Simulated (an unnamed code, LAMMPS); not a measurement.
# Amorphous Si0.8Ge0.2 (132 atoms) in motion

Aim: follow amorphous Si0.8Ge0.2 (132 atoms) for a short time with forces from DFT, then look at structure and electrons in the last frame.

Calculated with the unnamed code; Kohn-Sham DFT, revPBE, PAW (set soft_2), plane waves.

## (1) Set-up

The cell holds 132 atoms: 106 Si and 26 Ge. Its edges and angles: a = 14.027 Å, b = 14.027 Å, c = 14.027 Å, α = 90.0°, β = 90.0°, γ = 90.0°. 132 atoms (106 Si, 26 Ge) placed at random at 2.93 g/cm³, melted at 3500 K for 10 ps at fixed volume with the Tersoff potential (Tersoff, Phys. Rev. B 39, 5566 (1989)). Quenched from 3500 K to 500 K at 5 K/ps and fixed volume, annealed at 1000 K for 20 ps, held 5 ps.

Limits known from the start: The quench rate of 5 K/ps far exceeds what a furnace or splat quench reaches, so expect more defects and frozen-in strain than in a real sample. The network of bonds at the start is that of the classical potential that made the cell. Sampling is at Γ alone, for a cell whose shortest periodic width is 14 Å.

## (2) The classical run that made the cell

A classical potential supplies the starting structure, since it reaches far longer times than DFT.

This step: classical MD, Tersoff potential (Tersoff, Phys. Rev. B 39, 5566 (1989)) (LAMMPS 22 Jul 2025 - Update 4).

in.lmp reads:

```
# melt-quench of Si106Ge26
units metal
atom_style atomic
boundary p p p
region box block 0 14.0275 0 14.0275 0 14.0275
create_box 2 box
mass 1 28.0850   # Si
mass 2 72.6300   # Ge
create_atoms 1 random 106 331351 NULL overlap 1.98 maxtry 2000
create_atoms 2 random 26 331358 NULL overlap 1.98 maxtry 2000
pair_style tersoff
pair_coeff * * SiCGe.tersoff Si(D) Ge
neigh_modify delay 0 every 1 check yes
thermo_style custom step time temp pe press density
thermo_modify norm yes
timestep 0.001
thermo 100
min_style cg
minimize 1e-4 1e-4 200 2000
reset_timestep 0
velocity all create 3500 331352 mom yes dist gaussian
fix lim all nve/limit 0.05
fix lan all langevin 3500 3500 0.1 331353 zero yes
thermo 500
run 1000 post no
unfix lim
unfix lan
thermo 1666
fix md all nvt temp 3500 3500 0.1
run 10000 post no
unfix md
thermo 60000
fix md all nvt temp 3500 500 0.1
run 600000 post no
# [... 10 lines left out ...]
fix md all nvt temp 1000 500 0.1
run 10000 post no
unfix md
thermo 2500
fix md all nvt temp 500 500 0.1
run 5000 post no
unfix md
write_dump all custom glass.dump id type xs ys zs modify sort id
```

Started as:

```sh
$ lmp -in in.lmp -log none -nocite
```

Numbers of over 12 decimals in the logs are rounded to 6 here.

Log:

```text
LAMMPS (22 Jul 2025 - Update 4)
Created orthogonal box = (0 0 0) to (14.0275 14.0275 14.0275)
Created 106 atoms
Created 26 atoms
   Step          Time           Temp          PotEng         Press         Density
         0   0              0             -2.0875572      154833.4       2.9270213
        56   0.056          0             -3.607456       22516.05       2.9270213
Minimization stats:
  Stopping criterion = energy tolerance
  Energy initial, next-to-last, final =
     -2.08755717278531  -3.60729936363011  -3.60745597179255
  Force two-norm initial, final = 99.617109 4.3004511
  Iterations, force evaluations = 56 90
   Step          Time           Temp          PotEng         Press         Density
         0   0              3500          -3.607456       45450.178      2.9270213
       500   0.5            3408.3236     -3.4697046     -21088.481      2.9270213
      1000   1              3433.998      -3.4932376      14375.562      2.9270213
   Step          Time           Temp          PotEng         Press         Density
      1000   1              3433.998      -3.4932376      14375.562      2.9270213
[... 2 lines left out ...]
      4998   4.998          3474.3171     -3.5014738      3752.9829      2.9270213
      6664   6.664          3483.8458     -3.4986944     -20595.046      2.9270213
      8330   8.33           3164.596      -3.48607        20371.487      2.9270213
      9996   9.996          3207.0262     -3.5190505     -24981.298      2.9270213
[... 1 line left out ...]
   Step          Time           Temp          PotEng         Press         Density
[... 12 lines left out ...]
   Step          Time           Temp          PotEng         Press         Density
[... 4 lines left out ...]
   Step          Time           Temp          PotEng         Press         Density
[... 8 lines left out ...]
   Step          Time           Temp          PotEng         Press         Density
[... 4 lines left out ...]
   Step          Time           Temp          PotEng         Press         Density
    646000   646            518.08399     -4.1583097     -2277.715       2.9270213
    647500   647.5          534.24426     -4.160956       568.52082      2.9270213
    650000   650            506.71431     -4.155793      -2092.8477      2.9270213
    651000   651            513.80364     -4.1623113     -2869.2162      2.9270213
```

## (3) Single point at the start

The forces at the start show how far the geometry lies from a minimum of this functional.

input.yaml reads:

```yaml
crystal:
  lattice:
    - [14.0275, 0.0, 0.0]
    - [0.0, 14.0275, 0.0]
    - [0.0, 0.0, 14.0275]
  atoms:
    - { symbol: Si, position: [0.73982, 0.09326, 0.32059] }
    - { symbol: Si, position: [0.55769, 0.60758, 0.68258] }
    - { symbol: Si, position: [0.91268, 0.93199, 0.50916] }
    - { symbol: Si, position: [0.57451, 0.31889, 0.81171] }
    - { symbol: Si, position: [0.46148, 0.46308, 0.25953] }
    - { symbol: Si, position: [0.59581, 0.32323, 0.09878] }
    - { symbol: Si, position: [0.51221, 0.82685, 0.10867] }
    - { symbol: Si, position: [0.27327, 0.80648, 0.43314] }
    - { symbol: Si, position: [0.79946, 0.14643, 0.9973] }
    - { symbol: Si, position: [0.38564, 0.92574, 0.04578] }
    - { symbol: Si, position: [0.79974, 0.82179, 0.54418] }
    - { symbol: Si, position: [0.66608, 0.91515, 0.48983] }
    - { symbol: Si, position: [0.94355, 0.4514, 0.2821] }
    - { symbol: Si, position: [0.16389, 0.57552, 0.12091] }
    - { symbol: Si, position: [0.4973, 0.49283, 0.42566] }
    - { symbol: Si, position: [0.5491, 0.65136, 0.4065] }
    - { symbol: Si, position: [0.81757, 0.18267, 0.83545] }
    - { symbol: Si, position: [0.90116, 0.68863, 0.83478] }
    - { symbol: Si, position: [0.4922, 0.06165, 0.00415] }
    - { symbol: Si, position: [0.34166, 0.26817, 0.62226] }
    - { symbol: Si, position: [0.20492, 0.85996, 0.28264] }
    - { symbol: Si, position: [0.84065, 0.07486, 0.58282] }
    - { symbol: Si, position: [0.58768, 0.11373, 0.2447] }
    - { symbol: Si, position: [0.71294, 0.63202, 0.71646] }
    - { symbol: Si, position: [0.31668, 0.62491, 0.78066] }
    - { symbol: Si, position: [0.4761, 0.64098, 0.8312] }
    - { symbol: Si, position: [0.65118, 0.02865, 0.80154] }
    - { symbol: Si, position: [0.37834, 0.87253, 0.89239] }
    - { symbol: Si, position: [0.08042, 0.02599, 0.99822] }
    - { symbol: Si, position: [0.03977, 0.27731, 0.70996] }
    - { symbol: Si, position: [0.3372, 0.0639, 0.15065] }
    - { symbol: Si, position: [0.80946, 0.39662, 0.63326] }
    [... 94 atom lines left out ...]
    - { symbol: Ge, position: [0.29066, 0.3397, 0.47582] }
    - { symbol: Ge, position: [0.15399, 0.02462, 0.57113] }
    - { symbol: Ge, position: [0.05864, 0.07816, 0.30855] }
    - { symbol: Ge, position: [0.05769, 0.32771, 0.27671] }
    - { symbol: Ge, position: [0.05905, 0.53851, 0.36922] }
    - { symbol: Ge, position: [0.65416, 0.4013, 0.38058] }
kpoints:
  mp_grid: { grid: [1, 1, 1] }
hamiltonian:
  xc: revpbe
scf:
  occupations: { method: fermi_dirac, width: 0.025 }
output:
  forces: true
  stress: true
```

Started as:

```sh
$ dft run input.yaml --threads 8 --pin off --max-ram 15872MiB --backend cpu --events-out ev --progress --plain --runs-dir out
```

Log:

```text
Engine: dft, aarch64-unknown-linux-gnu
Pseudopotentials: kind: paw
Pseudopotential: Si, paw, valence charge 4, recommended cutoff 420 eV (normal), Si.paw
Pseudopotential: Ge, paw, valence charge 14, recommended cutoff 420 eV (normal), Ge.paw
Functional definition: revPBE
  parameter kappa = 1.245
  parameter beta = 0.066725
  exchange = pbe_x(kappa = kappa, mu = beta*pi^2/3)
  correlation = pbe_c(beta = beta)
Crystal: 132 atoms, lattice volume = 2760.202 Å³
Basis set: ecut = 420 eV, 54171 PW (Γ), exchange–correlation on 192×192×192 points (8 copies of the dense FFT grid, shifted against one another)
Bands: 526, of which v1, the nominal top of the filled ones, is band 394 counted from 1 (393 counted from 0)
Symmetry: 1 space group operations
Space group: P1 (ITA 1), of the structure as read, at distance tolerance 1.4e-4 Å
k-points: 1
Non-local potential: Si, projectors of the file, l = 0: 2, l = 1: 2, l = 2: 2
Non-local potential: Ge, projectors of the file, l = 0: 2, l = 1: 2, l = 2: 3, l = 3: 1
PAW form: soft (Blöchl's): semilocal exchange-correlation on the pseudo side does not see the compensation charge
PAW frozen core: Si, regenerated for the run's functional, and the local potential with it (the file was generated under x = pbe(κ = 0.804, μ = 0.219515), c = pbe(β = 0.066725))
PAW frozen core: Ge, regenerated for the run's functional, and the local potential with it (the file was generated under x = pbe(κ = 0.804, μ = 0.219515), c = pbe(β = 0.066725))
PAW one-centre angular grid: Si, 110 points (default); XC on 64 Gauss nodes
PAW one-centre angular grid: Ge, 590 points (default); XC on 64 Gauss nodes
Initial density: superposition of atomic densities (neutral atoms: chi_scale 0, normalization atom), corrected by the library's trained network
Initial wavefunctions: pseudopotential atomic-orbital guess
Functional: x = revpbe(κ = 1.245, μ = 0.219515), c = pbe(β = 0.066725)
SCF iter   1: F=—  HF=-179368.883961 eV  |F-HF|=—  |Δ(HF+E_count)|=         —  Δρ=3.90e-3  dr2=1.59e0  ethr=1.77e-3  ⟨swp⟩=7.0  Hψ=2194  notcnv=0  defer=42
preconditioner: auto → Kerker (q_TF=auto, 2.214 Å⁻¹)  [metal: Δε(μ)=0.025 eV  Ē_g=7.579 eV  σ=0.025 eV  W_gap=0.25  n_scr=484 (ndim 8)  ℏωp=16.2 eV  f_vac=0.006  D(μ)=38.08/eV (n_scr^D=178)]
SCF iter   2: F=—  HF=-179368.759774 eV  |F-HF|=—  |Δ(HF+E_count)|=   1.24e-1  Δρ=2.32e-3  dr2=6.23e-1  ethr=2.02e-4  ⟨swp⟩=2.0  Hψ=606  notcnv=0  defer=103
SCF iter   3: F=—  HF=-179368.717438 eV  |F-HF|=—  |Δ(HF+E_count)|=   4.23e-2  Δρ=8.70e-4  dr2=4.27e-2  ethr=7.91e-5  ⟨swp⟩=3.0  Hψ=756  notcnv=0  defer=110
SCF iter   4: F=—  HF=-179368.701969 eV  |F-HF|=—  |Δ(HF+E_count)|=   1.55e-2  Δρ=3.73e-4  dr2=1.80e-2  ethr=5.42e-6  ⟨swp⟩=2.0  Hψ=810  notcnv=0  defer=110
SCF iter   5: F=—  HF=-179368.704965 eV  |F-HF|=—  |Δ(HF+E_count)|=   3.00e-3  Δρ=1.53e-4  dr2=3.82e-3  ethr=2.28e-6  ⟨swp⟩=2.0  Hψ=556  notcnv=0  defer=110
SCF iter   6: F=—  HF=-179368.705799 eV  |F-HF|=—  |Δ(HF+E_count)|=   8.34e-4  Δρ=6.69e-5  dr2=6.97e-4  ethr=4.85e-7  ⟨swp⟩=2.0  Hψ=750  notcnv=0  defer=110
SCF iter   7: F=—  HF=-179368.706072 eV  |F-HF|=—  |Δ(HF+E_count)|=   2.73e-4  Δρ=4.82e-5  dr2=1.94e-4  ethr=8.85e-8  ⟨swp⟩=2.0  Hψ=811  notcnv=0  defer=110
SCF iter   8: F=—  HF=-179368.706103 eV  |F-HF|=—  |Δ(HF+E_count)|=   3.06e-5  Δρ=2.28e-5  dr2=6.99e-5  ethr=2.46e-8  ⟨swp⟩=2.0  Hψ=811  notcnv=0  defer=110
SCF iter   9: F=—  HF=-179368.706301 eV  |F-HF|=—  |Δ(HF+E_count)|=   1.99e-4  Δρ=8.77e-6  dr2=1.39e-5  ethr=8.87e-9  ⟨swp⟩=2.0  Hψ=925  notcnv=0  defer=110
SCF iter  10: F=—  HF=-179368.706309 eV  |F-HF|=—  |Δ(HF+E_count)|=   7.53e-6  Δρ=4.21e-6  dr2=1.93e-6  ethr=1.76e-9  ⟨swp⟩=2.0  Hψ=806  notcnv=0  defer=110
SCF iter  11: F=—  HF=-179368.706310 eV  |F-HF|=—  |Δ(HF+E_count)|=   9.76e-7  Δρ=3.25e-6  dr2=8.22e-7  ethr=2.45e-10  ⟨swp⟩=2.0  Hψ=811  notcnv=0  defer=110
SCF iter  12: F=—  HF=-179368.706310 eV  |F-HF|=—  |Δ(HF+E_count)|=   8.32e-8  Δρ=1.36e-6  dr2=2.10e-7  ethr=1.04e-10  ⟨swp⟩=2.0  Hψ=811  notcnv=0  defer=110
SCF iter  13: F=-179368.706310 eV  HF=-179368.706310 eV  |F-HF|=5.56e-9  |Δ(HF+E_count)|=   1.03e-7  Δρ=6.99e-7  dr2=5.54e-8  ethr=1.27e-11  ⟨swp⟩=4.0  Hψ=1509  notcnv=0
SCF 1 converged in 13 iterations: F = -179368.706310 eV  dr2 = 5.54e-8
  greatest PAW one-centre occupation: 0.998 electrons in one spin orbital (limit 2), on the Ge atom at site 115 (counted from 0), in its partial waves of l = 2
SCF converged after 13 iterations
Free energy (F): -179368.706310 eV
Harris-Foulkes:  -179368.706310 eV  (|F-HF|=5.56e-9)
Internal energy: -179368.630654 eV  (E = F + TS)
E sigma→0 (E₀):  -179368.668482 eV
Entropy (-TS):   -0.075656 eV (-0.573 meV/atom)
Fermi energy:    6.864091 eV
--- Per-component energies (eV) ---
  E_band       = -3793.958090
  E_kinetic    = 7108.171737
  E_local      = -87925.602926  (includes V_loc(G=0)·N_el)
  E_nonlocal   = 13549.139636
  E_hartree    = 39186.134338
  E_xc         = -7796.679314
  E_vxc        = -6588.316264  (∫ρ·V_xc dr)
  E_paw        = -107166.340435  (= ΣΔE_a)
  E_vpaw       = -8309.607035  (= ΣTr[D̂ρ^β])
  E_aug_tail   = 0.008834  (compensation charges beyond the density's cutoff)
  E_ewald      = -36318.057950
  E_core_change = -5.404573  (= ΣΔE_core)
  E_smearing   = -0.075656  (= −TS)
  E_closure    = 0.000000  (closes the sum)
  Σ components = -179368.706310   (vs F -179368.706310, Δ=0.00e0)
--- Forces (eV/Å), atoms counted from 1 ---
  atom   1  Si    -0.09658015     0.21055208    -1.40186958
  atom   2  Si    -0.53850398    -0.22725610     0.38420236
  atom   3  Si     0.06937552     1.05677163     0.93801986
  atom   4  Si    -0.49616616     0.54572107     0.60943433
  atom   5  Si     0.71929920     0.77736056     0.56260109
  atom   6  Si     0.78172456     0.56141596    -0.05236390
  atom   7  Si    -0.87211125     0.12581986     0.33000133
  atom   8  Si    -0.18882743    -0.32704678     0.03051857
  atom   9  Si     0.21582332    -0.80727940    -0.08395717
  atom  10  Si     0.44805373     0.11927897     1.01992406
  atom  11  Si    -0.89768599    -0.00430154     0.57054607
  atom  12  Si     0.31563178    -0.31342925    -0.70578357
  atom  13  Si    -1.05564701     0.38581319     0.06149734
  atom  14  Si    -0.18637334     0.63862676    -0.10614395
[...]
atom 131  Ge    -0.00901418     0.94999913     0.24718228
  atom 132  Ge    -0.02949763    -0.39420252    -1.30767205
  max |Σ_I F_I| component: 2.26e-5 eV/Å
--- Stress (GPa, compression-positive) ---
        1.732017       0.064009      -0.169300
        0.064009       1.296640      -0.577601
       -0.169300      -0.577601       0.956713
  P = ⅓ Tr σ = 1.3285 GPa (13.285 kbar)
```

The job ended after 27 s (8 threads of Arm Neoverse V2, shared host; peak memory 3.8 GiB).

The column dr2 measures how far the density is from self-consistency, as an energy; F and HF (Harris–Foulkes) agree once it is small.

The run gave:

| Item | Value |
| --- | --- |
| free energy | -179368.7063 eV |
| free energy per atom | -1358.8538 eV/atom |
| SCF cycles | 13 |
| pressure | 1.328 GPa |
| r.m.s. force component | 0.6174 eV/Å |
| longest force | 2.858 eV/Å |
| Fermi energy | 6.864 eV |

The r.m.s. force component of 0.62 eV/Å and the pressure of 1.3 GPa set the starting point.

Neighbours are counted within 2.88 Å (Si-Si), 2.93 Å (Si-Ge), 2.88 Å (Ge-Ge).

Length of the force by element and coordination:

```
element  coordination  atoms  mean length of the force (eV/Å)  spread  least  most
     Ge           all     26                             1.01   0.345  0.297  1.90
     Ge             4     24                             1.02   0.320  0.463  1.90
     Ge             5      2                            0.831   0.535  0.297  1.37
     Si           all    106                            0.974   0.444  0.103  2.86
     Si             4     88                             1.02   0.438  0.143  2.86
     Si             5     18                            0.729   0.387  0.103  1.40
```

(Continued in part 2 of 3.)

[Logs are printed without paths, hosts, clocks, repeated set-up lines and the standing remarks that a program may print on its own settings, such as how far it seeks lower states.]

[Hosts, paths, dates, database ids (printed as entryN), source tags and the programs' standing remarks are cut or masked in the printed files.]
